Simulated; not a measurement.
```json
{"subject": "DyAsRuO: optical spectrum from first principles", "lattice_ang": [[4.0173, 0.0, 0.0], [0.0, 4.0173, 0.0], [0.0, 0.0, 8.0327]], "atoms": [["Dy", 0.0, 0.5, 0.8684], ["Dy", 0.5, 0.0, 0.1316], ["Ru", 0.5, 0.5, 0.5], ["Ru", 0.0, 0.0, 0.5], ["As", 0.0, 0.5, 0.3325], ["As", 0.5, 0.0, 0.6675], ["O", 0.5, 0.5, 0.0], ["O", 0.0, 0.0, 0.0]], "method": "DFT, PBE, plane-wave PAW, default files, scalar-relativistic, independent-particle optical response without local fields", "program": "unnamed code", "settings": "response mesh 6×6×4, line width 0.15 eV, cutoff 420 eV, Fermi-Dirac occupations, smearing width 0.05 eV, collinear spin, starting moments 5 5 1 1 0 0 0 0 μB", "cost": "1 run, 49 min in all on 4 threads of AMD EPYC (Zen 3), shared host (the runs of this entry)", "notes": "In doubt: a part-filled 4f shell, where there is one, can sit in one of many states, so energies may not be the lowest and differences between runs may mislead. The run is spin-polarised, with a total moment of 9.77 μB a cell (absolute 9.81). The program’s warnings: optics on partly filled bands. The Fermi-Dirac width of 0.05 eV acts as an electron temperature of 580 K in the carriers’ term. In the base run ε includes the program’s bounded estimate of what the bands above those summed add. Open f shells are treated without a Hubbard term, which puts f bands too near the Fermi level. Spin-orbit coupling is left out although heavy atoms are present. The magnetic state comes from one start and need not be the lowest.", "results": {"main_peak_of_the_optical_conductivity_above_1_ev_first_axis": "7.93 eV", "drude_plasma_energy_first_axis": "3.11 eV"}}
```

[Logs are printed without paths, hosts, clocks, repeated set-up lines and the standing remarks that a program may print on its own settings, such as how far it seeks lower states.]

[Hosts, paths, dates, database ids (printed as entryN), source tags and the programs' standing remarks are cut or masked in the printed files.]
